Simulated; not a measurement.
# A scaling study of G0W0 on BaSnF6 (R-3)

How does the cost of G0W0 grow with the cell? The test case is BaSnF6 (R-3).

Main program and level: unnamed code; G0W0 on LDA, plane waves, PAW.

Most raw output is cut from this account.

## Step 1: Starting point

Symmetry: R-3, No. 148, trigonal system. Conventional cell: a = 7.403 Å, b = 7.403 Å, c = 7.406 Å, α = 90.00°, β = 90.00°, γ = 120.00°. Nearest to Ba lie 12 F at 2.80 to 2.93 Å. Nearest to Sn lie 6 F at 1.98 Å. F has 1 Sn at 1.98 Å and 2 Ba at 2.80 to 2.93 Å nearest. Farther neighbours and most contacts between anions are not listed.

The cell and positions are those that the Materials Project relaxed with its own functionals (PBE, PBE+U or r2SCAN), kept fixed. Spin-orbit coupling is left out unless a step names it. The default PAW set here is soft_2. Its files were made with PBE.

## Step 2: 8 atoms (1×1×1 cells), 2×2×2 mesh

Now the one-shot GW correction: screening in the RPA, then the self-energy of the levels asked for.

Input file input.yaml:

```yaml
crystal:
  lattice:
    - [3.701286472, 2.136938741, 2.4687373207]
    - [-3.701286472, 2.136938741, 2.4687373207]
    - [0.0, -4.273877482, 2.4687373207]
  atoms:
    - { symbol: Ba, position: [0.0, 0.0, 0.0] }
    - { symbol: Sn, position: [0.5, 0.5, 0.5] }
    - { symbol: F, position: [0.27023798, 0.16388079, 0.56937845] }
    - { symbol: F, position: [0.56937845, 0.27023798, 0.16388079] }
    - { symbol: F, position: [0.83611921, 0.43062155, 0.72976202] }
    - { symbol: F, position: [0.43062155, 0.72976202, 0.83611921] }
    - { symbol: F, position: [0.72976202, 0.83611921, 0.43062155] }
    - { symbol: F, position: [0.16388079, 0.56937845, 0.27023798] }
kpoints:
  mp_grid: { grid: [2, 2, 2] }
hamiltonian:
  xc: lda
scf:
  occupations: { method: fixed }
gw:
  n_empty_bands: 123
  ecut_chi: 60.0
  qp_bands: [v1, c1]
  qp_kpoints: band_edges
  screening: { model: contour_deformation }
```

Run with:

```bash
$ dft run input.yaml --threads 16 --pin off --max-ram 36864MiB --backend cpu --events-out ev --progress --plain --runs-dir out
```

It took 2 s on 16 threads of Arm Neoverse V2, shared host; peak memory 0.55 GiB.

This step gave:

```yaml
bands_summed: 156
rpa_eps_infinity_on_this_mesh_eigenvalues: 2.437, 2.437, 2.516
plane_waves_in_the_screening_matrix: 129
q_points_in_the_mesh: 8
g0w0_gap_on_the_mesh: 9.201 eV
k_of_the_valence_top: 0, 0, -0.5
k_of_the_conduction_bottom: 0, 0, 0
starting_gap_on_the_mesh: 5.204 eV
z_at_the_valence_top: 0.7797
z_at_the_conduction_bottom: 0.8553
least_direct_g0w0_gap_on_the_computed_points: 9.247 eV
```

The gap on the mesh goes from 5.20 eV to 9.20 eV, a correction of +4.00 eV. Between the two edge states, bare exchange in place of the xc potential would open the gap by 13.22 eV, and correlation takes back 9.22 eV.

## Step 3: No symmetry, 2×2×2 mesh

Edit input.yaml of step 2 so:

```diff
@@ -14,2 +14,3 @@
     - { symbol: F, position: [0.16388079, 0.56937845, 0.27023798] }
+  symmetry: { detect: false }
 kpoints:
```

Wall time 3.4 s (16 threads); peak memory 0.83 GiB; 36 s of CPU time.

This step gave:

| Quantity | Value |
| --- | --- |
| bands summed | 156 |
| RPA ε∞ on this mesh (eigenvalues) | 2.437, 2.437, 2.516 |
| plane waves in the screening matrix | 129 |
| G0W0 gap on the mesh | 9.201 eV |
| k of the valence top | 0, -0.5, 0 |
| k of the conduction bottom | 0, 0, 0 |
| starting gap on the mesh | 5.204 eV |
| least direct G0W0 gap on the computed points | 9.247 eV |

Against the run with 2×2×2 mesh, 123 empty bands, screening to 60 eV, the gap moves by +0.0001 eV.

## Step 4: 1 thread, 2×2×2 mesh

Edit input.yaml of step 3 so:

```diff
@@ -14,3 +14,2 @@
     - { symbol: F, position: [0.16388079, 0.56937845, 0.27023798] }
-  symmetry: { detect: false }
 kpoints:
```

Run with:

```bash
$ dft run input.yaml --threads 1 --pin off --max-ram 36864MiB --backend cpu --events-out ev --progress --plain --runs-dir out
```

Wall time 10 s (1 thread); peak memory 0.36 GiB.

This step gave:

```
bands summed                                 : 156
RPA ε∞ on this mesh (eigenvalues)            : 2.437, 2.437, 2.516
plane waves in the screening matrix          : 129
G0W0 gap on the mesh                         : 9.201 eV
k of the valence top                         : 0, 0, -0.5
k of the conduction bottom                   : 0, 0, 0
starting gap on the mesh                     : 5.204 eV
least direct G0W0 gap on the computed points : 9.247 eV
```

Against the run with 2×2×2 mesh, 123 empty bands, screening to 60 eV, the gap moves by +0.000 eV.

## Step 5: 2 threads, 2×2×2 mesh

input.yaml is that of step 4.

Run with:

```bash
$ dft run input.yaml --threads 2 --pin off --max-ram 36864MiB --backend cpu --events-out ev --progress --plain --runs-dir out
```

Elapsed: 5.7 s, on 2 threads; peak memory 0.42 GiB; 11 s of CPU time.

This step gave:

* bands summed: 156
* RPA ε∞ on this mesh (eigenvalues): 2.437, 2.437, 2.516
* plane waves in the screening matrix: 129
* G0W0 gap on the mesh: 9.201 eV
* k of the valence top: 0, 0, -0.5
* k of the conduction bottom: 0, 0, 0
* starting gap on the mesh: 5.204 eV
* least direct G0W0 gap on the computed points: 9.247 eV

Against the run with 2×2×2 mesh, 123 empty bands, screening to 60 eV, the gap moves by +0.000 eV.

## Step 6: 4 threads, 2×2×2 mesh

input.yaml is that of step 5.

Run with:

```bash
$ dft run input.yaml --threads 4 --pin off --max-ram 36864MiB --backend cpu --events-out ev --progress --plain --runs-dir out
```

Wall time 3.4 s (4 threads); peak memory 0.55 GiB; 12 s of CPU time.

This step gave:

* bands summed: 156
* RPA ε∞ on this mesh (eigenvalues): 2.437, 2.437, 2.516
* plane waves in the screening matrix: 129
* G0W0 gap on the mesh: 9.201 eV
* k of the valence top: 0, 0, -0.5
* k of the conduction bottom: 0, 0, 0
* starting gap on the mesh: 5.204 eV
* least direct G0W0 gap on the computed points: 9.247 eV

Against the run with 2×2×2 mesh, 123 empty bands, screening to 60 eV, the gap moves by +0.000 eV.

## Step 7: 8 threads, 2×2×2 mesh

input.yaml is that of step 6.

Run with:

```bash
$ dft run input.yaml --threads 8 --pin off --max-ram 36864MiB --backend cpu --events-out ev --progress --plain --runs-dir out
```

Wall time 2.3 s (8 threads); peak memory 0.57 GiB.

(Unchanged from step 4.)

Against the run with 2×2×2 mesh, 123 empty bands, screening to 60 eV, the gap moves by +0.000 eV.

## Step 8: 16 atoms (2×1×1 cells), 1×2×2 mesh

Input file input.yaml:

```yaml
crystal:
  lattice:
    - [7.402572944, 4.273877482, 4.9374746414]
    - [-3.701286472, 2.136938741, 2.4687373207]
    - [0.0, -4.273877482, 2.4687373207]
  atoms:
    - { symbol: Ba, position: [0.0, 0.0, 0.0] }
    - { symbol: Sn, position: [0.25, 0.5, 0.5] }
    - { symbol: F, position: [0.13511899, 0.16388079, 0.56937845] }
    - { symbol: F, position: [0.284689225, 0.27023798, 0.16388079] }
    - { symbol: F, position: [0.418059605, 0.43062155, 0.72976202] }
    - { symbol: F, position: [0.215310775, 0.72976202, 0.83611921] }
    - { symbol: F, position: [0.36488101, 0.83611921, 0.43062155] }
    - { symbol: F, position: [0.081940395, 0.56937845, 0.27023798] }
    - { symbol: Ba, position: [0.5, 0.0, 0.0] }
    - { symbol: Sn, position: [0.75, 0.5, 0.5] }
    - { symbol: F, position: [0.63511899, 0.16388079, 0.56937845] }
    - { symbol: F, position: [0.784689225, 0.27023798, 0.16388079] }
    - { symbol: F, position: [0.918059605, 0.43062155, 0.72976202] }
    - { symbol: F, position: [0.715310775, 0.72976202, 0.83611921] }
    - { symbol: F, position: [0.86488101, 0.83611921, 0.43062155] }
    - { symbol: F, position: [0.581940395, 0.56937845, 0.27023798] }
kpoints:
  mp_grid: { grid: [1, 2, 2] }
hamiltonian:
  xc: lda
scf:
  occupations: { method: fixed }
gw:
  n_empty_bands: 246
  ecut_chi: 60.0
  qp_bands: [v1, c1]
  qp_kpoints: band_edges
  screening: { model: contour_deformation }
```

Run with:

```bash
$ dft run input.yaml --threads 16 --pin off --max-ram 36864MiB --backend cpu --events-out ev --progress --plain --runs-dir out
```

It took 7.6 s on 16 threads; peak memory 1.5 GiB; 83 s of CPU time.

This step gave:

| Property | Result |
| --- | --- |
| bands summed | 312 |
| RPA ε∞ on this mesh (eigenvalues) | 2.437, 2.437, 2.516 |
| plane waves in the screening matrix | 251 |
| G0W0 gap on the mesh | 9.202 eV |
| k of the valence top | 0, -0.5, 0 |
| k of the conduction bottom | 0, 0, 0 |
| starting gap on the mesh | 5.204 eV |
| least direct G0W0 gap on the computed points | 9.202 eV |

The gap on the mesh goes from 5.20 eV to 9.20 eV, a correction of +4.00 eV. Between the two edge states, bare exchange in place of the xc potential would open the gap by 13.22 eV, and correlation takes back 9.22 eV.

## Step 9: 32 atoms (2×2×1 cells), 1×1×2 mesh

Input file input.yaml:

```yaml
crystal:
  lattice:
    - [7.402572944, 4.273877482, 4.9374746414]
    - [-7.402572944, 4.273877482, 4.9374746414]
    - [0.0, -4.273877482, 2.4687373207]
  atoms:
    - { symbol: Ba, position: [0.0, 0.0, 0.0] }
    - { symbol: Sn, position: [0.25, 0.25, 0.5] }
    - { symbol: F, position: [0.13511899, 0.081940395, 0.56937845] }
    - { symbol: F, position: [0.284689225, 0.13511899, 0.16388079] }
    - { symbol: F, position: [0.418059605, 0.215310775, 0.72976202] }
    - { symbol: F, position: [0.215310775, 0.36488101, 0.83611921] }
    - { symbol: F, position: [0.36488101, 0.418059605, 0.43062155] }
    - { symbol: F, position: [0.081940395, 0.284689225, 0.27023798] }
[... 20 atom lines left out ...]
    - { symbol: F, position: [0.918059605, 0.715310775, 0.72976202] }
    - { symbol: F, position: [0.715310775, 0.86488101, 0.83611921] }
    - { symbol: F, position: [0.86488101, 0.918059605, 0.43062155] }
    - { symbol: F, position: [0.581940395, 0.784689225, 0.27023798] }
kpoints:
  mp_grid: { grid: [1, 1, 2] }
hamiltonian:
  xc: lda
scf:
  occupations: { method: fixed }
gw:
  n_empty_bands: 492
  ecut_chi: 60.0
  qp_bands: [v1, c1]
  qp_kpoints: band_edges
  screening: { model: contour_deformation }
```

It took 24 s on 16 threads; peak memory 2.7 GiB.

Numbers from this step:

| Item | Value |
| --- | --- |
| bands summed | 624 |
| RPA ε∞ on this mesh (eigenvalues) | 2.437, 2.437, 2.516 |
| plane waves in the screening matrix | 497 |
| G0W0 gap on the mesh | 9.202 eV |
| k of the valence top | 0, 0, 0 |
| k of the conduction bottom | 0, 0, 0 |
| starting gap on the mesh | 5.204 eV |
| least direct G0W0 gap on the computed points | 9.202 eV |

The gap on the mesh goes from 5.20 eV to 9.20 eV, a correction of +4.00 eV. Between the two edge states, bare exchange in place of the xc potential would open the gap by 13.22 eV, and correlation takes back 9.22 eV.

## Step 10: 64 atoms (2×2×2 cells), 1×1×1 mesh

Input file input.yaml:

```yaml
crystal:
  lattice:
    - [7.402572944, 4.273877482, 4.9374746414]
    - [-7.402572944, 4.273877482, 4.9374746414]
    - [0.0, -8.547754964, 4.9374746414]
  atoms:
    - { symbol: Ba, position: [0.0, 0.0, 0.0] }
    - { symbol: Sn, position: [0.25, 0.25, 0.25] }
    - { symbol: F, position: [0.13511899, 0.081940395, 0.284689225] }
    - { symbol: F, position: [0.284689225, 0.13511899, 0.081940395] }
    - { symbol: F, position: [0.418059605, 0.215310775, 0.36488101] }
    - { symbol: F, position: [0.215310775, 0.36488101, 0.418059605] }
    - { symbol: F, position: [0.36488101, 0.418059605, 0.215310775] }
    - { symbol: F, position: [0.081940395, 0.284689225, 0.13511899] }
[... 52 atom lines left out ...]
    - { symbol: F, position: [0.918059605, 0.715310775, 0.86488101] }
    - { symbol: F, position: [0.715310775, 0.86488101, 0.918059605] }
    - { symbol: F, position: [0.86488101, 0.918059605, 0.715310775] }
    - { symbol: F, position: [0.581940395, 0.784689225, 0.63511899] }
kpoints:
  mp_grid: { grid: [1, 1, 1] }
hamiltonian:
  xc: lda
scf:
  occupations: { method: fixed }
gw:
  n_empty_bands: 984
  ecut_chi: 60.0
  qp_bands: [v1, c1]
  qp_kpoints: band_edges
  screening: { model: contour_deformation }
```

It took 61 s on 16 threads; peak memory 6.1 GiB; 14 min of CPU time.

This step gave:

```
bands summed                                 : 1248
RPA ε∞ on this mesh (eigenvalues)            : 2.437, 2.437, 2.516
plane waves in the screening matrix          : 997
G0W0 gap on the mesh                         : 9.202 eV
k of the valence top                         : 0, 0, 0
k of the conduction bottom                   : 0, 0, 0
starting gap on the mesh                     : 5.204 eV
least direct G0W0 gap on the computed points : 9.202 eV
```

The gap on the mesh goes from 5.20 eV to 9.20 eV, a correction of +4.00 eV. Between the two edge states, bare exchange in place of the xc potential would open the gap by 13.22 eV, and correlation takes back 9.22 eV.

## Step 11: The runs together

A supercell on the folded mesh samples the same points as the primitive cell, so the gap should stay. Times are wall times on shared hardware, named with each run.

```csv
run,mesh,irreducible k,bands,screening plane waves,threads,gap (eV),time,CPU time,host memory (GiB)
8 atoms (1×1×1 cells),2×2×2,4,156,129,16,9.201,2 s,17 s,0.55
no symmetry,2×2×2,8,156,129,16,9.201,3.4 s,36 s,0.83
1 thread,2×2×2,4,156,129,1,9.201,10 s,10 s,0.36
2 threads,2×2×2,4,156,129,2,9.201,5.7 s,11 s,0.42
4 threads,2×2×2,4,156,129,4,9.201,3.4 s,12 s,0.55
8 threads,2×2×2,4,156,129,8,9.201,2.3 s,13 s,0.57
16 atoms (2×1×1 cells),1×2×2,4,312,251,16,9.202,7.6 s,83 s,1.5
32 atoms (2×2×1 cells),1×1×2,2,624,497,16,9.202,24 s,4.4 min,2.7
64 atoms (2×2×2 cells),1×1×1,1,1248,997,16,9.202,61 s,14 min,6.1
```

## Step 12: Results

| Item | Value |
| --- | --- |
| 8 atoms (1×1×1 cells) | 2 s, gap 9.20 eV |
| no symmetry | 3.4 s, gap 9.20 eV |
| 1 thread | 10 s, gap 9.20 eV |
| 2 threads | 5.7 s, gap 9.20 eV |
| 4 threads | 3.4 s, gap 9.20 eV |
| 8 threads | 2.3 s, gap 9.20 eV |
| 16 atoms (2×1×1 cells) | 7.6 s, gap 9.20 eV |
| 32 atoms (2×2×1 cells) | 24 s, gap 9.20 eV |
| 64 atoms (2×2×2 cells) | 61 s, gap 9.20 eV |

**Reading.** From 8 to 64 atoms the gap stays within 0.001 eV, while the time grows 30-fold. Over the last step it grows as about the power 1.3 of the size; fewer k points offset part of the fourth-power cost of the screening. Without symmetry the mesh holds 8 points in place of 4, the time changes by less than twofold and the gap changes by +0.0001 eV. Going from 1 to 16 threads speeds the run 5.1-fold, an efficiency of about 32 %. The host was shared, so single times are good to a factor of about two.

[Paths, hosts, dates, memory and timing lines, banners, echoed tables and standing remarks are left out of the program output.]

[Logs are printed without paths, hosts, clocks, repeated set-up lines and the standing remarks that a program may print on its own settings, such as how far it seeks lower states.]

[Runs of the session that timed out or met a known fault of the program may be left out.]

[Cells called generated may have been cut or substituted from an entry of the Crystallography Open Database or the Materials Project.]

[Hosts, paths, dates, database ids (printed as entryN), source tags and the programs' standing remarks are cut or masked in the printed files.]
